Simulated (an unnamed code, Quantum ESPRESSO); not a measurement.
**Quantum ESPRESSO and the unnamed code on the carriers of CuCl**

Aim: do two plane-wave programs agree on the gap, masses and deformation potentials of CuCl?

Calculated with Quantum ESPRESSO 7.5 and the unnamed code; DFT LDA, scalar-relativistic, plane waves, GBRV ultrasoft pseudopotentials, in the first sound run; inputs show where later runs differ.

## 1. The starting structure

The structure is cubic, space group F-43m (No. 216). Conventional cell: a = 5.202 Å, b = 5.202 Å, c = 5.202 Å, α = 90.00°, β = 90.00°, γ = 90.00°. Nearest to Cu lie 4 Cl at 2.25 Å. Nearest to Cl lie 4 Cu at 2.25 Å. Farther neighbours and most contacts between anions are not listed.

## 2. Ground state, Quantum ESPRESSO

The self-consistent density of the unstrained cell, on which its band runs build.

The input, scf.in:

```
&control
   calculation = 'scf'
   prefix = 'x'
   outdir = './tmp'
   pseudo_dir = './pseudo'
   tprnfor = .true.
   tstress = .true.
/
&system
   ibrav = 0
   nat = 2
   ntyp = 2
   ecutwfc = 45.0
   ecutrho = 270.0
   occupations = 'fixed'
   nbnd = 15
/
&electrons
   conv_thr = 1.0d-12
   mixing_beta = 0.7
   electron_maxstep = 100
/
ATOMIC_SPECIES
 Cu     63.5460  Cu.upf
 Cl     35.4500  Cl.upf
CELL_PARAMETERS angstrom
     1.839219735    1.061874009    3.003433251
    -1.839219735    1.061874009    3.003433251
     0.000000000   -2.123748019    3.003433250
ATOMIC_POSITIONS crystal
 Cu     0.991505092   0.991505092   0.991505092
 Cl     0.241505092   0.241505092   0.241505092
K_POINTS automatic
 12 12 12 0 0 0
```

The run is started by

```bash
$ OMP_NUM_THREADS=1 mpirun -n 4 pw.x -nk 4 -in scf.in > scf.out
```

The log of the run:

```text
Program PWSCF v.7.5

     This program is part of the open-source Quantum ESPRESSO suite
     for quantum simulation of materials; please cite
         "P. Giannozzi et al., J. Phys.:Condens. Matter 21 395502 (2009);
         "P. Giannozzi et al., J. Phys.:Condens. Matter 29 465901 (2017);
         "P. Giannozzi et al., J. Chem. Phys. 152 154105 (2020);
     in publications or presentations arising from this work. More details at

     Message from routine setup:
     using ibrav=0 with symmetry is DISCOURAGED, use correct ibrav instead

     G-vector sticks info
     --------------------
     sticks:   dense  smooth     PW     G-vecs:    dense   smooth      PW
     Sum         913     595    199                17933     9721    1837

     Using Slab Decomposition

     bravais-lattice index     =            0
     lattice parameter (alat)  =       6.9512  a.u.
     unit-cell volume          =     237.5048 (a.u.)^3
     number of atoms/cell      =            2
     number of atomic types    =            2
     number of electrons       =        26.00
     number of Kohn-Sham states=           15
     kinetic-energy cutoff     =      45.0000  Ry
     charge density cutoff     =     270.0000  Ry
     scf convergence threshold =      1.0E-12
     mixing beta               =       0.7000
     number of iterations used =            8  plain     mixing
     Exchange-correlation=  SLA  PZ   NOGX NOGC
                           (   1   1   0   0   0   0   0)

     celldm(1)=   6.951243  celldm(2)=   0.000000  celldm(3)=   0.000000
     celldm(4)=   0.000000  celldm(5)=   0.000000  celldm(6)=   0.000000

     crystal axes: (cart. coord. in units of alat)
               a(1) = (   0.500000   0.288675   0.816497 )
               a(2) = (  -0.500000   0.288675   0.816497 )
               a(3) = (   0.000000  -0.577350   0.816497 )

     reciprocal axes: (cart. coord. in units 2 pi/alat)
               b(1) = (  1.000000  0.577350  0.408248 )
               b(2) = ( -1.000000  0.577350  0.408248 )
               b(3) = ( -0.000000 -1.154701  0.408248 )

     PseudoPot. # 1 for Cu read from file:
     ./pseudo/Cu.upf
     Pseudo is Ultrasoft + core correction, Zval = 19.0
     Using radial grid of  867 points,  6 beta functions with:
                l(1) =   0
                l(2) =   0
                l(3) =   1
                l(4) =   1
                l(5) =   2
                l(6) =   2
     Q(r) pseudized with  8 coefficients,  rinner =    1.150   1.150   1.150
                                                       1.150   1.150

     PseudoPot. # 2 for Cl read from file:
     ./pseudo/Cl.upf
     Pseudo is Ultrasoft + core correction, Zval =  7.0
     Using radial grid of  909 points,  6 beta functions with:
                l(1) =   0
                l(2) =   0
                l(3) =   1
                l(4) =   1
                l(5) =   2
                l(6) =   2
     Q(r) pseudized with  8 coefficients,  rinner =    1.300   1.300   1.300
                                                       1.300   1.300

     atomic species   valence    mass     pseudopotential
     Cu               19.00    63.54600     Cu( 1.00)
     Cl                7.00    35.45000     Cl( 1.00)

      6 Sym. Ops. (no inversion) found

   Cartesian axes

     site n.     atom                  positions (alat units)
         1        Cu     tau(   1) = (  -0.0000000  -0.0000000   2.4286816  )
         2        Cl     tau(   2) = (  -0.0000000  -0.0000000   0.5915642  )

     number of k points=   189

     Number of k-points >= 100: set verbosity='high' to print them.

     Dense  grid:    17933 G-vectors     FFT dimensions: (  40,  40,  40)

     Smooth grid:     9721 G-vectors     FFT dimensions: (  30,  30,  30)

     Initial potential from superposition of free atoms

     starting charge      25.0000, renormalised to      26.0000

     negative rho (up, down):  1.508E-02 0.000E+00
     Starting wfcs are   17 randomized atomic wfcs

     per-process dynamical memory:    34.1 Mb

     Self-consistent Calculation

     iteration #  1     ecut=    45.00 Ry     beta= 0.70
     Davidson diagonalization with overlap
     ethr =  1.00E-02,  avg # of iterations =  4.0

     negative rho (up, down):  1.374E-02 0.000E+00

     total energy              =    -436.11510095 Ry
     estimated scf accuracy    <       1.15841843 Ry

     iteration #  2     ecut=    45.00 Ry     beta= 0.70
     Davidson diagonalization with overlap
     ethr =  4.46E-03,  avg # of iterations =  3.9

     negative rho (up, down):  1.366E-02 0.000E+00

     total energy              =    -436.43300372 Ry
     estimated scf accuracy    <       3.89801636 Ry

     iteration #  3     ecut=    45.00 Ry     beta= 0.70
     Davidson diagonalization with overlap
     ethr =  4.46E-03,  avg # of iterations =  2.9

     negative rho (up, down):  1.377E-02 0.000E+00

     total energy              =    -436.86286693 Ry
     estimated scf accuracy    <       0.16461953 Ry

     iteration #  4     ecut=    45.00 Ry     beta= 0.70
     Davidson diagonalization with overlap
     ethr =  6.33E-04,  avg # of iterations =  2.5

     negative rho (up, down):  1.368E-02 0.000E+00

     total energy              =    -436.88797020 Ry
     estimated scf accuracy    <       0.01038073 Ry

     iteration #  5     ecut=    45.00 Ry     beta= 0.70
     Davidson diagonalization with overlap
     ethr =  3.99E-05,  avg # of iterations =  4.6

     negative rho (up, down):  1.356E-02 0.000E+00

     total energy              =    -436.89291856 Ry
     estimated scf accuracy    <       0.00045509 Ry

     iteration #  6     ecut=    45.00 Ry     beta= 0.70
     Davidson diagonalization with overlap
     ethr =  1.75E-06,  avg # of iterations =  5.0

     negative rho (up, down):  1.345E-02 0.000E+00

     total energy              =    -436.89305518 Ry
     estimated scf accuracy    <       0.00008166 Ry

     iteration #  7     ecut=    45.00 Ry     beta= 0.70
     Davidson diagonalization with overlap
     ethr =  3.14E-07,  avg # of iterations =  4.0

     negative rho (up, down):  1.343E-02 0.000E+00

     total energy              =    -436.89308305 Ry
     estimated scf accuracy    <       0.00004685 Ry

     iteration #  8     ecut=    45.00 Ry     beta= 0.70
     Davidson diagonalization with overlap
     ethr =  1.80E-07,  avg # of iterations =  1.1

     negative rho (up, down):  1.342E-02 0.000E+00

     total energy              =    -436.89308235 Ry
     estimated scf accuracy    <       0.00001095 Ry

     iteration #  9     ecut=    45.00 Ry     beta= 0.70
     Davidson diagonalization with overlap
     ethr =  4.21E-08,  avg # of iterations =  2.2

     negative rho (up, down):  1.342E-02 0.000E+00

     total energy              =    -436.89308442 Ry
     estimated scf accuracy    <       0.00000023 Ry

     iteration # 10     ecut=    45.00 Ry     beta= 0.70
     Davidson diagonalization with overlap
     ethr =  8.92E-10,  avg # of iterations =  6.8

     negative rho (up, down):  1.341E-02 0.000E+00

     total energy              =    -436.89308485 Ry
     estimated scf accuracy    <       0.00000037 Ry

     iteration # 11     ecut=    45.00 Ry     beta= 0.70
     Davidson diagonalization with overlap
     ethr =  8.92E-10,  avg # of iterations =  1.4

     negative rho (up, down):  1.340E-02 0.000E+00

     total energy              =    -436.89308481 Ry
     estimated scf accuracy    <       0.00000012 Ry

     iteration # 12     ecut=    45.00 Ry     beta= 0.70
     Davidson diagonalization with overlap
     ethr =  4.46E-10,  avg # of iterations =  3.9

     negative rho (up, down):  1.341E-02 0.000E+00

     total energy              =    -436.89308485 Ry
     estimated scf accuracy    <       0.00000002 Ry

     iteration # 13     ecut=    45.00 Ry     beta= 0.70
     Davidson diagonalization with overlap
     ethr =  5.85E-11,  avg # of iterations =  2.1

     negative rho (up, down):  1.341E-02 0.000E+00

     total energy              =    -436.89308485 Ry
     estimated scf accuracy    <          7.8E-09 Ry

     iteration # 14     ecut=    45.00 Ry     beta= 0.70
     Davidson diagonalization with overlap
     ethr =  3.00E-11,  avg # of iterations =  2.0

     negative rho (up, down):  1.341E-02 0.000E+00

     total energy              =    -436.89308485 Ry
     estimated scf accuracy    <          2.3E-09 Ry

     iteration # 15     ecut=    45.00 Ry     beta= 0.70
     Davidson diagonalization with overlap
     ethr =  8.72E-12,  avg # of iterations =  4.0

     negative rho (up, down):  1.341E-02 0.000E+00

     total energy              =    -436.89308485 Ry
     estimated scf accuracy    <          3.2E-10 Ry

     iteration # 16     ecut=    45.00 Ry     beta= 0.70
     Davidson diagonalization with overlap
     ethr =  1.22E-12,  avg # of iterations =  3.1

     negative rho (up, down):  1.341E-02 0.000E+00

     total energy              =    -436.89308485 Ry
     estimated scf accuracy    <          4.2E-11 Ry

     iteration # 17     ecut=    45.00 Ry     beta= 0.70
     Davidson diagonalization with overlap
     ethr =  1.61E-13,  avg # of iterations =  4.0

     negative rho (up, down):  1.341E-02 0.000E+00

     total energy              =    -436.89308485 Ry
     estimated scf accuracy    <          5.3E-12 Ry

     iteration # 18     ecut=    45.00 Ry     beta= 0.70
     Davidson diagonalization with overlap
     ethr =  1.00E-13,  avg # of iterations =  2.0

     negative rho (up, down):  1.341E-02 0.000E+00

     End of self-consistent calculation

     Number of k-points >= 100: set verbosity='high' to print the bands.

     highest occupied, lowest unoccupied level (ev):     8.4361    9.0628

!    total energy              =    -436.89308485 Ry
     estimated scf accuracy    <          3.1E-13 Ry

     The total energy is the sum of the following terms:
     one-electron contribution =    -373.76316842 Ry
     hartree contribution      =     197.58843851 Ry
     xc contribution           =     -47.79943939 Ry
     ewald contribution        =    -212.91891555 Ry

     convergence has been achieved in  18 iterations

     negative rho (up, down):  1.341E-02 0.000E+00

     Forces acting on atoms (cartesian axes, Ry/au):

     atom    1 type  1   force =    -0.00000000    0.00000000   -0.00000022
     atom    2 type  2   force =     0.00000000   -0.00000000    0.00000022

     Total force =     0.000000     Total SCF correction =     0.000000

     Computing stress (Cartesian axis) and pressure

     negative rho (up, down):  1.341E-02 0.000E+00
          total   stress  (Ry/bohr**3)                   (kbar)     P=        1.44
   0.00000981  -0.00000000  -0.00000000            1.44       -0.00       -0.00
   0.00000000   0.00000981  -0.00000000            0.00        1.44       -0.00
   0.00000000  -0.00000000   0.00000982            0.00       -0.00        1.45

     Writing all to output data dir ./tmp/x.save/ :
     XML data file, charge density, pseudopotentials, collected wavefunctions

   JOB DONE.
```

The job ended after 20 s (4 MPI ranks of Intel Xeon Platinum 8488C (Sapphire Rapids), shared host; peak memory 0.08 GiB; 81 s of CPU time).

This step gave:

* free energy: -5944.2332 eV
* energy per atom: -2972.1166 eV
* volume per atom: 17.60 Å³
* pressure: 0.1443 GPa
* gap on the ground-state mesh: 0.6267 eV

At this level the gap is 0.63 eV on the k-mesh of the self-consistent run, which can miss the band edges.

## 3. Bands over the whole zone, Quantum ESPRESSO

A mesh of 22×22×22 points at fixed density shows where the extrema lie and feeds the interpolation.

The input, nscf.in:

```
&control
  verbosity = 'high'
   calculation = 'nscf'
   prefix = 'x'
   outdir = './tmp'
   pseudo_dir = './pseudo'
/
&system
  nbnd = 21
   ibrav = 0
   nat = 2
   ntyp = 2
   ecutwfc = 45.0
   ecutrho = 270.0
   occupations = 'fixed'
/
&electrons
  diago_full_acc = .true.
  diago_thr_init = 1.0d-9
   conv_thr = 1.0d-12
   mixing_beta = 0.7
   electron_maxstep = 100
/
ATOMIC_SPECIES
 Cu     63.5460  Cu.upf
 Cl     35.4500  Cl.upf
CELL_PARAMETERS angstrom
     1.839219735    1.061874009    3.003433251
    -1.839219735    1.061874009    3.003433251
     0.000000000   -2.123748019    3.003433250
ATOMIC_POSITIONS crystal
 Cu     0.991505092   0.991505092   0.991505092
 Cl     0.241505092   0.241505092   0.241505092
K_POINTS automatic
 22 22 22 0 0 0
```

The run is started by

```bash
$ OMP_NUM_THREADS=1 mpirun -n 4 pw.x -nk 4 -in nscf.in > nscf.out
```

The log of the run:

```text
[banner, memory and clock lines left out]
Program PWSCF v.7.5

     Atomic positions and unit cell read from directory:
     ./tmp/x.save/

     Message from routine setup:
     using ibrav=0 with symmetry is DISCOURAGED, use correct ibrav instead

     G-vector sticks info

     bravais-lattice index     =            0
     lattice parameter (alat)  =       6.9512  a.u.
     unit-cell volume          =     237.5048 (a.u.)^3
     number of atoms/cell      =            2
     number of atomic types    =            2
     number of electrons       =        26.00
     number of Kohn-Sham states=           21
     kinetic-energy cutoff     =      45.0000  Ry
     charge density cutoff     =     270.0000  Ry
     Exchange-correlation=  SLA  PZ   NOGX NOGC
                           (   1   1   0   0   0   0   0)

     celldm(1)=   6.951243  celldm(2)=   0.000000  celldm(3)=   0.000000
     celldm(4)=   0.000000  celldm(5)=   0.000000  celldm(6)=   0.000000

     crystal axes: (cart. coord. in units of alat)
               a(1) = (   0.500000   0.288675   0.816497 )
               a(2) = (  -0.500000   0.288675   0.816497 )
               a(3) = (   0.000000  -0.577350   0.816497 )

     reciprocal axes: (cart. coord. in units 2 pi/alat)
               b(1) = (  1.000000  0.577350  0.408248 )
               b(2) = ( -1.000000  0.577350  0.408248 )
               b(3) = (  0.000000 -1.154701  0.408248 )

     PseudoPot. # 1 for Cu read from file:
     ./pseudo/Cu.upf
     Pseudo is Ultrasoft + core correction, Zval = 19.0
     Using radial grid of  867 points,  6 beta functions with:
                l(1) =   0
                l(2) =   0
                l(3) =   1
                l(4) =   1
                l(5) =   2
                l(6) =   2
     Q(r) pseudized with  8 coefficients,  rinner =    1.150   1.150   1.150
                                                       1.150   1.150

     PseudoPot. # 2 for Cl read from file:
     ./pseudo/Cl.upf
     Pseudo is Ultrasoft + core correction, Zval =  7.0
     Using radial grid of  909 points,  6 beta functions with:
                l(1) =   0
                l(2) =   0
                l(3) =   1
                l(4) =   1
                l(5) =   2
                l(6) =   2
     Q(r) pseudized with  8 coefficients,  rinner =    1.300   1.300   1.300
                                                       1.300   1.300

     atomic species   valence    mass     pseudopotential
     Cu               19.00    63.54600     Cu( 1.00)
     Cl                7.00    35.45000     Cl( 1.00)

      6 Sym. Ops. (no inversion) found

   Cartesian axes

     site n.     atom                  positions (alat units)
         1        Cu     tau(   1) = (  -0.0000000  -0.0000000   2.4286816  )
         2        Cl     tau(   2) = (  -0.0000000  -0.0000000   0.5915642  )

   Crystallographic axes

     site n.     atom                  positions (cryst. coord.)
         1        Cu     tau(   1) = (  0.9915051  0.9915051  0.9915051  )
         2        Cl     tau(   2) = (  0.2415051  0.2415051  0.2415051  )

     number of k points=  1024
                       cart. coord. in units 2pi/alat
        k(    1) = (   0.0000000   0.0000000   0.0000000), wk =   0.0001878
        k(    2) = (   0.0000000  -0.0524864   0.0185567), wk =   0.0011270
        k(    3) = (   0.0000000  -0.1049728   0.0371135), wk =   0.0011270
        k(    4) = (   0.0000000  -0.1574592   0.0556702), wk =   0.0011270
        k(    5) = (   0.0000000  -0.2099456   0.0742270), wk =   0.0011270
        k(    6) = (   0.0000000  -0.2624319   0.0927837), wk =   0.0011270
        [...]

                       cryst. coord.
        k(    1) = (   0.0000000   0.0000000   0.0000000), wk =   0.0001878
        k(    2) = (   0.0000000   0.0000000   0.0454545), wk =   0.0011270
        k(    3) = (   0.0000000   0.0000000   0.0909091), wk =   0.0011270
        k(    4) = (  -0.0000000  -0.0000000   0.1363636), wk =   0.0011270
        k(    5) = (   0.0000000   0.0000000   0.1818182), wk =   0.0011270
        k(    6) = (  -0.0000000  -0.0000000   0.2272727), wk =   0.0011270
        [...]
[... output cut ...]
15  12.3691  13.5369  16.0446
    17.7359  19.2933  21.6343  22.8702  24.1077

          k =-0.2727 0.8923 0.0742 (  1206 PWs)   bands (ev):

  -102.2120 -60.1006 -60.1002 -60.1001  -8.3073   1.4396   2.5637   2.9490
     6.2147   6.4793   6.6827   7.0367   7.3142  12.5300  13.5860  16.0060
    17.9607  19.3164  21.8833  22.5584  23.8002

          k =-0.2727 0.8398 0.0928 (  1205 PWs)   bands (ev):

  -102.2120 -60.1006 -60.1003 -60.1001  -8.2785   1.4870   2.4674   2.9126
     6.2125   6.3987   6.6856   6.9669   7.3167  12.7555  13.6867  15.9471
    17.7385  19.6302  21.9788  22.5459  23.3752

          k =-0.2727 0.7873 0.1113 (  1210 PWs)   bands (ev):

  -102.2120 -60.1006 -60.1003 -60.1002  -8.2588   1.5660   2.3472   2.8826
     6.1947   6.3533   6.6757   6.9392   7.3210  12.9907  13.8374  15.9375
    17.2172  20.0489  21.9745  22.6324  23.0344

          k =-0.2727 0.7348 0.1299 (  1207 PWs)   bands (ev):

  -102.2120 -60.1006 -60.1004 -60.1002  -8.2500   1.6691   2.2083   2.8711
     6.1690   6.3460   6.6658   6.9355   7.3313  13.1963  13.9917  15.9836
    16.6831  20.2502  21.9546  22.4671  23.1857

     [... levels at further points cut ...]
          k =-0.0000 0.0000-0.6124 (  1194 PWs)   bands (ev):

  -102.2120 -60.1007 -60.0999 -60.0999  -8.4522   1.0866   3.0588   3.0588
     6.5284   6.5284   6.6007   7.6799   7.6799  11.3705  15.4641  15.4641
    15.6337  20.7032  21.3945  21.3945  23.5028

     highest occupied, lowest unoccupied level (ev):     8.4361    9.0628

     XML data file, pseudopotentials, collected wavefunctions
```

Wall time 61 s (4 MPI ranks); peak memory 0.08 GiB; 4 min of CPU time.

This step gave:

| Item | Value |
| --- | --- |
| gap on the band mesh | 0.6267 eV |

[end of part 1 of 4]

[Launcher and loader lines and one remark on files are left out of these logs.]

[Logs are printed without paths, hosts, clocks, repeated set-up lines and the standing remarks that a program may print on its own settings, such as how far it seeks lower states.]

[Hosts, paths, dates, database ids (printed as entryN), source tags and the programs' standing remarks are cut or masked in the printed files.]
